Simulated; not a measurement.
# Optical spectrum of KTaCl3 (model structure), level by level, part 2 of 2

How far do the settings move the optical read-outs of KTaCl3 (model structure)? The cell was made here by substitution or stacking, whether or not such a phase is known. It was built so: All F replaced by Cl and V replaced by Ta in the Pm-3m structure of KVF3. The cell given below was relaxed beforehand with the program.

DFT, PBE, plane-wave PAW, default files, scalar-relativistic, independent-particle optical response without local fields.

So far. Step 4 (Functional LDA): The conductivity's main peak above 1 eV goes from 7.70 to 7.52 eV and the Drude plasma energy along the first axis goes from 4.26 to 4.28 eV, at about the same cost. Step 5 (Spin-orbit coupling): The conductivity's main peak above 1 eV goes from 7.70 to 7.77 eV, the Drude plasma energy along the first axis goes from 4.26 to 3.96 eV and the centre of weight of the strongest loss peak goes from 2.17 to 2.24 eV, at 7.0 times the base run's time.

## Step 6: Bands for a narrow window (continued)

The runs together. The Im ε by photon energy; read off at these points:

```csv
photon energy (eV),base run,bands for a narrow window
1.0,2.61,2.61
2.0,0.370,0.370
3.0,0.344,0.344
4.0,0.984,0.986
5.0,0.948,0.947
5.8,4.53,4.54
6.0,3.98,3.99
7.0,2.06,2.06
7.7,5.61,5.61
8.0,4.46,4.46
9.0,4.47,-
10.0,2.83,-
10.4,3.32,-
11.0,2.67,-
12.0,2.50,-
13.0,1.85,-
14.0,1.37,-
15.0,1.44,-
16.0,1.72,-
16.2,1.94,-
17.0,1.18,-
18.0,0.921,-
19.0,0.917,-
20.0,1.19,-
```

The Drude plasma energy along the first axis stays at 4.26 eV and the centre of weight of the strongest loss peak goes from 2.17 to 2.22 eV, in 25 % of the base run's time.

## Step 7: Functional r2SCAN

Against step 2, at the same geometry, the functional and the cutoff change.

One rung up from the GGA: a meta-GGA.

This step: DFT, r2SCAN, plane-wave PAW, default files, scalar-relativistic, independent-particle optical response without local fields.

input.yaml

```yaml
crystal:
  lattice:
    - [4.9672513836, 0.0, 0.0]
    - [0.0, 4.9672513836, 0.0]
    - [0.0, 0.0, 4.9672513836]
  atoms:
    - { symbol: Ta, position: [0.5, 0.5, 0.5] }
    - { symbol: K, position: [0.0, 0.0, 0.0] }
    - { symbol: Cl, position: [0.5, 0.0, 0.5] }
    - { symbol: Cl, position: [0.0, 0.5, 0.5] }
    - { symbol: Cl, position: [0.5, 0.5, 0.0] }
kpoints:
  mp_grid: { grid: [6, 6, 6] }
scf:
  occupations: { method: fermi_dirac, width: 0.1 }
hamiltonian:
  xc: r2scan
  pseudopotentials: { kind: paw }
output:
  optics:
    e_range: [0, 20]
    de: 0.05
    sigma: 0.15
    drude_damping: 0.1
    nscf_kmesh: { grid: [7, 7, 7] }
    bands: auto
```

Total energies of two functionals don't compare. The cutoff isn't typed and follows the default for these files.

Run with:

```bash
> dft run input.yaml --threads 2 --pin off --max-ram 5120MiB --backend cpu --events-out ev --progress --plain --runs-dir out
```

Numbers of over 12 decimals in the logs are rounded to 6 here.

What it wrote:

```text
[...]
Crystal: 5 atoms, lattice volume = 122.560 Å³
Basis set: ecut = 500 eV, 3119 PW (Γ), exchange–correlation on 160×160×160 points (64 copies of the dense FFT grid, shifted against one another)
Bands: 27, of which v1, the nominal top of the filled ones, is band 22 counted from 1 (21 counted from 0)
[...]
k-points: 20 of 216
[...]
SCF 1 converged in 10 iterations: F = -14743.033508 eV  dr2 = 3.78e-13
[...]
SCF converged after 10 iterations
Free energy (F): -14743.033508 eV
[...]
Fermi energy:    8.638098 eV
[...]
(head of the table of spectra)
# intraband_term = drude
# n_periodic_directions = 3
[...]
# eps1_interband_at_0_completed(xx yy zz) = 62.197644 62.197644 62.197644
# k_sum = mesh_cells
# eps2_relative_error = 0.0017
# drude_weight_relative_error = 0.0071
# eps1_interband_at_0_relative_error = 0.0079
# f_sum_interband_n_eff(xx yy zz) = 35.894738 35.894738 35.894738
# f_sum_interband_n_eff_momentum_only(xx yy zz) = 37.313959 37.313959 37.313959
# fermi_ev = 8.676263
# fermi_mp_grid = 7 7 7
# fermi_mp_shift = 0 0 0
# occupation_method = fermi_dirac
# smearing_width_ev = 1e-1
# drude_damping_ev = 1e-1
[...]
# drude_plasma_energy_ev(xx yy zz) = 4.279752 4.279752 4.279752
# f_sum_intraband_n_eff(xx yy zz) = 1.628062 1.628062 1.628062
# f_sum_n_eff(xx yy zz) = 37.522800 37.522800 37.522800 of n_electrons = 43.000000
```

Elapsed: 72 s, on 2 threads of AMD EPYC 7R43, shared host; peak memory 1.7 GiB; 2.4 min of CPU time.

Numbers from this step:

| Property | Result |
| --- | --- |
| main peak of the optical conductivity above 1 eV, first axis | 8.398 eV |
| centre of weight of the strongest loss peak in the window | 2.315 eV |
| Drude plasma energy, first axis | 4.280 eV |
| bands summed | 109 |
| spectra valid up to | 36.54 eV |
| program's estimate of the k-sum error in Im epsilon | 0.17 % |
| electrons in the f-sum | 37.52 |

The Im ε has structure finer than the step of the table below, so its rows give means over 0.5 eV, whole bins alone (the curve runs from 0.3 to 20 eV). Peaks (eV: height): base run 3.95: 1.01, 5.80: 4.53, 7.70: 5.61, 9.10: 4.58; functional r2SCAN 4.10: 0.896, 6.10: 3.57, 7.00: 3.08, 8.40: 5.24, 9.80: 4.42, 17.10: 1.97.

The runs together. The Im ε by photon energy; means over each step:

```csv
photon energy (eV),base run,functional r2SCAN
1.0,2.88,2.49
1.5,1.09,0.966
2.0,0.459,0.502
2.5,0.602,0.370
3.0,0.349,0.398
3.5,0.361,0.304
4.0,0.925,0.684
4.5,0.440,0.644
5.0,1.04,0.322
5.5,3.34,1.40
6.0,4.10,3.17
6.5,3.11,2.42
7.0,2.13,2.93
7.5,4.07,2.17
8.0,4.55,2.46
8.5,3.86,4.75
9.0,4.37,3.99
9.5,4.07,4.03
10.0,3.05,3.99
10.5,3.22,3.34
11.0,2.65,3.07
11.5,2.22,2.88
12.0,2.39,2.21
12.5,1.94,2.14
13.0,1.91,2.20
13.5,1.89,1.80
14.0,1.42,2.00
14.5,1.42,1.54
15.0,1.53,1.39
15.5,1.81,1.41
16.0,1.76,1.76
16.5,1.63,1.62
17.0,1.16,1.83
17.5,0.816,1.41
18.0,0.902,0.966
18.5,0.868,0.793
19.0,0.910,0.852
19.5,0.990,0.859
```

The conductivity's main peak above 1 eV goes from 7.70 to 8.40 eV, the Drude plasma energy along the first axis goes from 4.26 to 4.28 eV and the centre of weight of the strongest loss peak goes from 2.17 to 2.31 eV, in 51 % of the base run's time.

## Step 8: Cost and result

Times are for 2 threads of AMD EPYC 7R43, shared host. The series side by side:

```csv
no.,run,"Drude plasma energy, first axis (eV)",time,memory (GiB)
1,spectrum,4.255,2.3 min,1.4
2,"strain, x -1.0 %, y -1.0 %",4.465,13 min,1.6
3,functional LDA,4.278,2.3 min,1.4
4,spin-orbit coupling,3.956,16 min,2.3
5,bands for a narrow window,4.255,35 s,0.83
6,functional r2SCAN,4.280,72 s,1.7
```

## Step 9: What came out

```yaml
main_peak_of_the_optical_conductivity_above_1_ev_first_axis: 7.70 eV
drude_plasma_energy_first_axis: 4.26 eV
centre_of_weight_of_the_strongest_loss_peak_in_the_window_first_axis: 2.17 eV
```

The Drude plasma energy along the first axis moves most in “spin-orbit coupling” (-7 %) and “strain, x -1.0 %, y -1.0 %” (+5 %). It changes by under 1 % in “functional r2SCAN”, “functional LDA” and “bands for a narrow window”. Along x the bare Drude plasma energy is 4.3 eV; Re ε first rises through zero at 2.17 eV, far lower, because interband transitions screen the carriers. Across the runs of step 8 the Drude plasma energy, first axis runs from 3.96 eV (spin-orbit coupling) to 4.46 eV (strain, x -1.0 %, y -1.0 %), while the wall time spans a factor of 28. In the base run ε includes the program's bounded estimate of what the bands above those summed add. The carriers' damping of 0.1 eV is typed, not computed; at 0.8 eV the carriers give 77 % of Im ε along the first axis; the rest comes from the sum over bands, which at low energy also holds close bands and the noise of the mesh. The run has no spin polarisation; magnetic order or correlation, untested here, could change the spectrum. Spin-orbit coupling is left out of the base run although heavy atoms are present. The Fermi-Dirac width of 0.1 eV acts as an electron temperature of 1200 K in the carriers' term.

[Logs are printed without paths, hosts, clocks, repeated set-up lines and the standing remarks that a program may print on its own settings, such as how far it seeks lower states.]

[Hosts, paths, dates, database ids (printed as entryN), source tags and the programs' standing remarks are cut or masked in the printed files.]
